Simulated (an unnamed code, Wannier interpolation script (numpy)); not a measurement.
**Strain and the Hall conductivities of Fe**

Aim: follow the Hall conductivities of Fe as the cell is strained.

Program: the unnamed code. Level of theory: PBEsol, plane waves, spinors with spin–orbit coupling; Wannier interpolation. Results are calculated unless marked as measured.

The database entry behind the starting cell differs from later determinations by our own check (an axis about 0.7 % long against later determinations), so it need not match the best structure at ambient conditions.

## (1) Set-up

It takes space group Im-3m (No. 229, cubic). Conventional cell: a = 2.886 Å, b = 2.886 Å, c = 2.886 Å, α = 90.00°, β = 90.00°, γ = 90.00°. Nearest to Fe lie 8 Fe at 2.50 Å.

The cell is taken from the Crystallography Open Database. 

## (2) Self-consistent run, the unnamed code

Anomalous and spin Hall currents need spin–orbit coupling here, so the states are spinors from the start. The run fixes the density and the energy scale for the windows of the Wannier step. With the coupling on, the direction of the moments lowers the symmetry and decides which components may be finite. A path through the zone is solved too, as a test for the model.

Starting order: parallel moments, majority spin along (0.00, 0.00, 1.00).

The input, input.yaml:

```yaml
crystal:
  lattice:
    - [-1.443, 1.443, 1.443]
    - [1.443, -1.443, 1.443]
    - [1.443, 1.443, -1.443]
  atoms:
    - { symbol: Fe, position: [0.0, 0.0, 0.0], spin: 2.8, spin_axis: [0.0, 0.0, 1.0] }
kpoints:
  mp_grid: { grid: [10, 10, 10] }
  band_path:
    path:
      - [0.0, 0.0, 0.0]
      - [0.5, -0.5, 0.5]
      - [0.0, 0.0, 0.5]
      - [0.0, 0.0, 0.0]
      - [0.25, 0.25, 0.25]
      - [0.5, -0.5, 0.5]
    npoints: 15
scf:
  occupations: { method: fermi_dirac, width: 0.05 }
  n_extra_bands: 12
  max_iter: 120
hamiltonian:
  xc: pbesol
  pseudopotentials: { kind: nc_fr }
magnetization:
  noncollinear: true
  spin_orbit: true
basis:
  ecutwfc: 980.0
output:
  write_bands: true
  eigenvalues: true
checkpoint:
  write: ck
```

Started as:

```sh
> dft run input.yaml --threads 2 --pin off --max-ram 5120MiB --backend cpu --events-out ev --progress --plain --runs-dir out
```

Numbers of over 12 decimals in the logs are rounded to 6 here.

Output:

```text
Warning: basis.ecutwfc = 980 eV is below the records' recommended 1224.512381 eV, and the density's cutoff is lower with it unless basis.ecutrho_ratio is high enough to keep the records' density cutoff: compare with a run at a higher cutoff
scf.n_extra_bands = 12 over 16 filled bands (N_el = 16.0): the run solves 28 bands
Engine: dft, aarch64-unknown-linux-gnu
Pseudopotentials: kind: nc_fr
[...]
k-point 0: bands = [... 12 lower, 14.8997, 16.0114, 16.0190, 16.9990, 17.0205, 17.0520, 18.9034, 18.9045, ... 8 higher]
  k-point 1: bands = [... 12 lower, 15.0866, 15.9297, 16.0433, 16.9047, 16.9947, 17.2621, 18.7859, 18.9307, ... 8 higher]
  k-point 2: bands = [... 12 lower, 15.6397, 15.8363, 16.0712, 16.5881, 16.8234, 17.8799, 18.6092, 18.9660, ... 8 higher]
  k-point 101: bands = [... 12 lower, 17.0883, 17.1231, 17.1576, 19.5477, 19.5834, 19.6184, 26.4202, 26.4805, ... 8 higher]
[key lines of the parts left out:]
SCF converged after 14 iterations
Magnetization: |M| = 2.2610 μB,  M = (-0.0000, -0.0000, +2.2610) μB
Free energy (F): -3406.673950 eV
Fermi energy:    17.109115 eV
```

Run time: 42 s. Hardware: 2 threads of Arm Neoverse N1, shared host; peak memory 0.4 GiB.

This step gave:

| Property | Result |
| --- | --- |
| Fermi energy | 17.11 eV |
| magnetization | 2.261 μB |

The run ends ferromagnetic, in the typed pattern.

The cutoff lies under the one recommended for these potentials, to save time; total energies need not be converged at it.

## (3) Overlaps and projections

Hall sums need up to millions of k-points, far too many to solve directly. Wannier functions carry the Hamiltonian from a coarse mesh to any point. States in the frozen window are kept exactly on the mesh, and the wide outer window gives the s and p orbitals states to project on.

Trial orbitals: Fe 4s, Fe 4p and Fe 3d (18 spinor functions). The windows are counted from the Fermi energy of the run before: outer to 47.4 eV above it, frozen to 3.0 eV.

input.yaml, the sections that differ from step 2:

```yaml
kpoints:
  mp_grid: { grid: [10, 10, 10] }
checkpoint:
  read: ck
  post_process_only: true
output:
  wannier:
    kmesh: [7, 7, 7]
    projections:
      - { species: Fe, l: s, shell: 4 }
      - { species: Fe, l: p, shell: 4 }
      - { species: Fe, l: d, shell: 3 }
    seedname: w
    disentanglement:
      window: [8.8, 64.52]
      frozen_window: [8.8, 20.11]
      conv_tol: 1.0e-07
      mix: 0.5
    minimise: true
    conv_tol: 1.0e-05
    max_iter: 1500
    write_tb: true
    ahc: { kmesh: [21, 21, 21], sigma_tolerance_s_per_cm: 10.0 }
# crystal, scf, hamiltonian, magnetization, basis: as in step 2
```

Output:

```text
[...]
Fe: the file doesn't list 4p, so it is added from the neutral free atom
[...]
Crystal: 1 atoms, lattice volume = 12.019 Å³
Basis set: ecut = 980 eV, 887 PW (Γ)
Bands: 28, of which v1, the nominal top of the filled ones, is band 16 counted from 1 (15 counted from 0)
Symmetry: 8 space group operations + 8 with time reversal
[...]
k-points: 102 of 1000 (time reversal used)
[...]
WARN: <dir> 112 periodic images of 112 elements of H(R) lie 4.88e-4 to 1.95e-3 Å beyond their element's nearest image, near the 9.77e-4 Å window within which an element is shared among its images; whether they share it moves the interpolated H(k) by 4.6e-3 eV (Frobenius norm, root mean square over the Brillouin zone); at the model's own mesh points H(k) does not change
[key lines of the parts left out:]
Magnetization: |M| = 2.2610 μB,  M = (-0.0000, -0.0000, +2.2610) μB
Free energy (F): -3406.673950 eV
Fermi energy:    17.109115 eV
```

Run time: 2.6 min. Hardware: 2 threads; peak memory 1.1 GiB.

This step gave:

```
gauge-invariant spread                         : 10.45 Å²
total spread                                   : 12.91 Å²
line searches of the spread                    : 35
subspace iterations                            : 79
mean miss of frozen states between mesh points : 0.004473 eV
```

The run warns that some states missed the solver's threshold; the test on the path below shows whether that reached the model.

## (4) Interpolation on dense meshes

The Berry curvature peaks sharply where spin–orbit coupling splits states near the Fermi energy, so the sum is repeated on finer meshes, and a temperature smooths the occupation step.

A script picks the subspace from the projections, lowers the spread by a short descent, and takes spin and orbital operators from the orthonormalised projections. Pairs of states closer than 0.02 eV are damped in the spin and orbital sums (the key broadening serves the optics alone). Meshes are rounded to multiples of the Wannier mesh, and the results are averaged over the point group, which imposes its zeros and equalities. The tops of the windows are set anew from the energies on the Wannier mesh. Vectors are given as (σ_yz, σ_zx, σ_xy). The axis is that of the majority spin, which the programs print as a positive magnetization (up less down electrons); the magnetic moment of electrons points against their spin, so papers that count along it give the other sign.

The input, berry.in:

```
seed = w
model = projections
fermi_energy = 17.10912
temperature = 300
threads = 2
electrons = 8
moments = -0.000 -0.000 2.240
meshes = 28 28 28  56 56 56  91 91 91
reduce_mesh = true
outer_window = 8.8 61.87
frozen_window = 8.8 20.11
subspace_iterations = 15
spread_steps = 150
start = atomic
broadening = 0.1
plane = -0.0 -0.5 -0.5  0 1 0  0 0 1
plane_points = 61
node_window = 0.2
node_mesh = 14
tight_binding_limit = true
bands_file = bands.tsv
path = 0 0 0  0.5 -0.5 0.5  -0 0 0.5  0 0 0  0.25 0.25 0.25  0.5 -0.5 0.5
check_window = 1.5
```

Started as:

```sh
> python berry.py berry.in
```

Output:

```text
Wannier interpolation of Berry-phase quantities

 bands 44, functions 18, k-points 343 (7 7 7), neighbours 12
 states in the outer window: 28 to 34; frozen: 10 to 12
 subspace: Omega_I = 10.7617 A^2 after 15 iterations; least singular value of the projections 7.73e-02; spread descent 15 steps; share on the trial orbitals 0.9907
 total spread 17.5047 A^2
   n      centre (A)                     spread (A^2)
   1    0.0000    0.0000    0.0000     1.3996
   2    0.0000    0.0000    0.0000     1.4373
   3    0.0000    0.0000    0.0000     1.6081
   4    0.0000    0.0000    0.0000     1.6615
   5    0.0000    0.0000    0.0000     1.6081
   6    0.0000    0.0000    0.0000     1.6615
[...]
sums are averaged over 16 operations of the point group (8 with time reversal)
 Fermi level of the model for 8 electrons at 300 K: 17.1000 eV (-9 meV from the typed one)

 bands on the path within 1.5 eV of the Fermi level: miss against the run's own, r.m.s. 7.0 meV, largest 26 meV (696 levels)
 model ready after 20 s

 anomalous Hall conductivity at the Fermi level (S/cm)
   mesh            T = 0: yz          zx          xy    |  T: yz          zx          xy       seconds   points summed
   28   28   28          0.0         0.0      -745.7  |         0.0         0.0      -688.0      10.9     21952
   56   56   56          0.0         0.0      -731.2  |         0.0         0.0      -922.5       9.7     20237
   91   91   91          0.0         0.0      -841.6  |         0.0         0.0      -764.2      32.6     67228
 mesh 28 28 28: spin Hall z:xy x:yz y:zx      42.6     664.7     695.5; orbital    2250.3    2172.0    2286.9; Nernst   0.000   0.000  -1.366
 mesh 56 56 56: spin Hall z:xy x:yz y:zx     174.0     854.9     909.4; orbital    2278.6    2300.5    2298.6; Nernst   0.000   0.000   1.611
 mesh 91 91 91: spin Hall z:xy x:yz y:zx      92.9     607.7     598.9; orbital    2265.2    2263.7    2271.8; Nernst   0.000   0.000  -1.477
 without the off-diagonal position elements, mesh 56 56 56, at T:         0.0         0.0      -917.5
 largest part removed by the averaging on the shifted mesh 28 28 28 (noise of model and mesh): ahc 12, shc 341, ohc 82

 at the Fermi level, T = 300 K: states below 8.000, density of states 1.127 /eV a cell
 anomalous Nernst conductivity yz zx xy (A/(m K)):     0.000     0.000    -1.477
 plasma energies xx yy zz (eV):    6.209    6.209    6.182
 spin moment of the model (muB):    0.000    0.000    2.314
 orbital moment about the atoms (muB):   0.0000   0.0000   0.0558
 spin Hall conductivity ((hbar/e) S/cm); rows current, columns field
   x         0.0        0.0        0.0
             0.0        0.0      607.7
             0.0     -598.9        0.0
   y         0.0        0.0     -607.7
             0.0        0.0        0.0
           598.9        0.0        0.0
   z         0.0       92.9        0.0
           -92.9        0.0        0.0
             0.0        0.0        0.0
 orbital (atom-centred) Hall conductivity ((hbar/e) S/cm); rows current, columns field
   x         0.0        0.0        0.0
             0.0        0.0     2263.7
             0.0    -2271.8        0.0
   y         0.0        0.0    -2263.7
             0.0        0.0        0.0
          2271.8        0.0        0.0
   z         0.0     2265.2        0.0
         -2265.2        0.0        0.0
             0.0        0.0        0.0
[...]
curvature map on 61 x 61 points: largest |Omega| x y z (A^2)       25.6       25.6       16.6

 touching points of neighbouring bands within 0.2 eV: 33 found (7 s; the search isn't exhaustive)
    k (fractional)              lower band  E-EF (eV)  Chern number
  -0.1589   0.1589   0.1764        8      -0.055 line or unresolved
   0.1589  -0.1589   0.1764        8      -0.055 line or unresolved
   0.1225  -0.1225  -0.1127        8      -0.096 line or unresolved
  -0.1225   0.1225  -0.1127        8      -0.096 line or unresolved
   0.0858  -0.0858   0.0926        8      -0.096 line or unresolved
  -0.0858   0.0858   0.0926        8      -0.096 line or unresolved
  -0.0780   0.0780  -0.0746        8      -0.094 line or unresolved
   0.0780  -0.0780  -0.0746        8      -0.094 line or unresolved
   0.0832  -0.0832   0.0783        8      -0.095 line or unresolved
  -0.1638   0.1638   0.1887        8      -0.050 line or unresolved
   0.1638  -0.1638   0.1887        8      -0.050 line or unresolved
   0.2449  -0.2449   0.4908        7       0.160 line or unresolved
  -0.2449   0.2449   0.4908        7       0.160 line or unresolved
   0.1822  -0.1822   0.1620        8      -0.050 line or unresolved
  -0.1822   0.1822   0.1620        8      -0.050 line or unresolved
   0.0343   0.0343  -0.0343        9      -0.052       -1
   0.2221  -0.2221  -0.4172        7      -0.037 line or unresolved
  -0.2221   0.2221  -0.4172        7      -0.037 line or unresolved
  -0.4707  -0.4707   0.4707        6       0.014       +1
  -0.2444   0.2444  -0.4847        7       0.156 line or unresolved
   0.2444  -0.2444  -0.4847        7       0.156 line or unresolved
   0.0744  -0.0744   0.0776        8      -0.094 line or unresolved
  -0.4229   0.4229   0.2251        7      -0.012 line or unresolved
   0.4229  -0.4229   0.2251        7      -0.012 line or unresolved
  -0.4983   0.4983  -0.2452        7       0.163 line or unresolved
   0.4983  -0.4983  -0.2452        7       0.163 line or unresolved
   0.4632  -0.4632  -0.2407        7       0.121 line or unresolved
  -0.4632   0.4632  -0.2407        7       0.121 line or unresolved
   0.2404  -0.2404  -0.4620        7       0.119 line or unresolved
  -0.2404   0.2404  -0.4620        7       0.119 line or unresolved
  -0.2213   0.2213   0.2261        9       0.135 line or unresolved
   0.2213  -0.2213   0.2261        9       0.135 line or unresolved
  -0.0343  -0.0343   0.0343        9      -0.052       +1

 done after 89 s
```

Elapsed: 90 s, on 2 threads; peak memory 0.63 GiB.

The model follows the run's bands within 1.5 eV of the Fermi energy to 7.0 meV r.m.s. and 26 meV at worst, inside the 50 and 400 meV that were set as limits.

On the meshes from coarse to fine the Hall conductivity along the spin axis at 300 K reads -688, -923 and -764 S/cm. The last step changes it by about 21 %, so the sum is not converged.

On the meshes from coarse to fine the spin Hall component z:xy at 300 K reads 43, 174 and 93 (hbar/e) S/cm. The last step changes it by about 87 %, so the sum is not converged.

T = 300 K, mesh [91, 91, 91]. Anomalous Hall conductivity, xy against shift of the Fermi energy, zero at the neutral filling:

```csv
shift of the Fermi energy (eV),"anomalous Hall conductivity, xy (S/cm)"
-1.50,253
-1.35,556
-1.20,-436
-1.05,-1130
-0.95,-1441
-0.80,514
-0.65,288
-0.50,276
-0.35,-270
-0.20,-566
-0.05,-842
0.00,-764
0.05,-637
0.20,-950
0.35,-447
0.50,-400
0.65,-389
0.80,-364
0.95,-371
1.05,-363
1.20,-394
1.35,-413
1.50,-465
```

T = 300 K, mesh [91, 91, 91]. Spin Hall conductivity, z:xy against shift of the Fermi energy, zero at the neutral filling:

```csv
shift of the Fermi energy (eV),"spin Hall conductivity, z:xy ((hbar/e) S/cm)"
-1.50,-193
-1.35,-182
-1.20,-292
-1.05,23.8
-0.95,607
-0.80,243
-0.65,-73.1
-0.50,-19.5
-0.35,91.9
-0.20,137
-0.05,92.7
0.00,92.9
0.05,50.2
0.20,92.9
0.35,-75.8
0.50,-91.4
0.65,-94.5
0.80,-82.5
0.95,-65.2
1.05,-50
1.20,-29.5
1.35,-2.9
1.50,33.2
```

## (5) SCF on spinors, the unnamed code

The cell is changed (axial strain +0.020, counted from the unstrained cell), and the chain is run anew.

Starting order: parallel moments, majority spin along (0.00, 0.00, 1.00).

The cell differs from the one that the last finished run ended in (α 109.5 → 110.3°, β 109.5 → 110.3°, γ 109.5 → 107.9°).

input.yaml, the sections that differ from step 3:

```yaml
crystal:
  lattice:
    - [-1.4287829, 1.4287829, 1.47186]
    - [1.4287829, -1.4287829, 1.47186]
    - [1.4287829, 1.4287829, -1.47186]
  atoms:
    - { symbol: Fe, position: [0.0, 0.0, 0.0], spin: 2.8, spin_axis: [0.0, 0.0, 1.0] }
kpoints:
  mp_grid: { grid: [10, 10, 10] }
  band_path:
    path:
      - [0.0, 0.0, 0.0]
      - [0.0, 0.0, 0.5]
      - [0.25, 0.25, 0.25]
      - [0.0, 0.5, 0.0]
      - [0.0, 0.0, 0.0]
      - [0.5, 0.5, -0.5]
    npoints: 15
output:
  write_bands: true
  eigenvalues: true
checkpoint:
  write: ck
# scf, hamiltonian, magnetization, basis: as in step 3
```

Started as:

```sh
> dft run input.yaml --threads 2 --pin off --max-ram 5120MiB --backend cpu --events-out ev --progress --plain --runs-dir out
```

Output:

```text
[...]
Crystal: 1 atoms, lattice volume = 12.019 Å³
Basis set: ecut = 980 eV, 831 PW (Γ)
Bands: 28, of which v1, the nominal top of the filled ones, is band 16 counted from 1 (15 counted from 0)
Symmetry: 8 space group operations + 8 with time reversal
[...]
k-points: 102 of 1000 (time reversal used)
[...]
k-point 0: bands = [... 12 lower, 14.9684, 15.9729, 16.0928, 16.9667, 17.0186, 17.2009, 18.8334, 19.0457, ... 8 higher]
  k-point 1: bands = [... 12 lower, 15.0425, 15.9715, 15.9988, 16.8500, 17.1504, 17.2181, 18.8369, 18.9125, ... 8 higher]
  k-point 2: bands = [... 12 lower, 15.6124, 15.9106, 16.0419, 16.5101, 16.9419, 17.8533, 18.7484, 18.9163, ... 8 higher]
  k-point 101: bands = [... 12 lower, 17.0670, 17.1122, 17.1815, 19.5809, 19.5934, 19.6516, 25.8083, 26.0548, ... 8 higher]
[key lines of the parts left out:]
SCF converged after 13 iterations
Magnetization: |M| = 2.2872 μB,  M = (-0.0000, -0.0000, +2.2872) μB
Free energy (F): -3406.672145 eV
Fermi energy:    17.123038 eV
```

Elapsed: 43 s, on 2 threads; peak memory 0.4 GiB.

This step gave:

```
Fermi energy  : 17.12 eV
magnetization : 2.287 μB
```

The run ends ferromagnetic, in the typed pattern.

## (6) The Wannier set

The Wannier step is made anew for this run.

Trial orbitals: Fe 4s, Fe 4p and Fe 3d (18 spinor functions). The windows are counted from the Fermi energy of the run before: outer to 47.4 eV above it, frozen to 3.0 eV.

input.yaml, the sections that differ from step 5:

```yaml
kpoints:
  mp_grid: { grid: [10, 10, 10] }
checkpoint:
  read: ck
  post_process_only: true
output:
  wannier:
    kmesh: [7, 7, 7]
    projections:
      - { species: Fe, l: s, shell: 4 }
      - { species: Fe, l: p, shell: 4 }
      - { species: Fe, l: d, shell: 3 }
    seedname: w
    disentanglement: { window: [8.79, 64.54], frozen_window: [8.79, 20.12] }
# crystal, scf, hamiltonian, magnetization, basis: as in step 5
```

Output:

```text
[...]
Fe: the file doesn't list 4p, so it is added from the neutral free atom
[...]
Crystal: 1 atoms, lattice volume = 12.019 Å³
Basis set: ecut = 980 eV, 831 PW (Γ)
Bands: 28, of which v1, the nominal top of the filled ones, is band 16 counted from 1 (15 counted from 0)
Symmetry: 8 space group operations + 8 with time reversal
[...]
k-points: 102 of 1000 (time reversal used)
[...]
--- Band table (eV; the first three rows and the last of 102) ---
  k-point 0: bands = [... 12 lower, 14.9684, 15.9729, 16.0928, 16.9667, 17.0186, 17.2009, 18.8334, 19.0457, ... 8 higher]
  k-point 1: bands = [... 12 lower, 15.0425, 15.9715, 15.9988, 16.8500, 17.1504, 17.2181, 18.8369, 18.9125, ... 8 higher]
  k-point 2: bands = [... 12 lower, 15.6124, 15.9106, 16.0419, 16.5101, 16.9419, 17.8533, 18.7484, 18.9163, ... 8 higher]
  k-point 101: bands = [... 12 lower, 17.0670, 17.1122, 17.1815, 19.5809, 19.5934, 19.6516, 25.8083, 26.0548, ... 8 higher]
[key lines of the parts left out:]
Magnetization: |M| = 2.2872 μB,  M = (-0.0000, -0.0000, +2.2872) μB
Free energy (F): -3406.672145 eV
Fermi energy:    17.123038 eV
```

Wall time 82 s (2 threads); peak memory 1.1 GiB.

The run warns that some states missed the solver's threshold; the test on the path below shows whether that reached the model.

The run wrote the overlaps, projections and energies for the next step.

[end of part 1 of 2]

[Logs and program files are shortened in this print: banners, set-up blocks, solver, clock and traceback lines can be left out without a mark of their own.]

[Logs are printed without paths, hosts, clocks, repeated set-up lines and the standing remarks that a program may print on its own settings, such as how far it seeks lower states.]

[Hosts, paths, dates, database ids (printed as entryN), source tags and the programs' standing remarks are cut or masked in the printed files.]

[Where a cell is said to come from a database of computed structures, the database is the Materials Project.]

[Lattice constants of own cells that a recipe calls measured were typed without a cited source.]
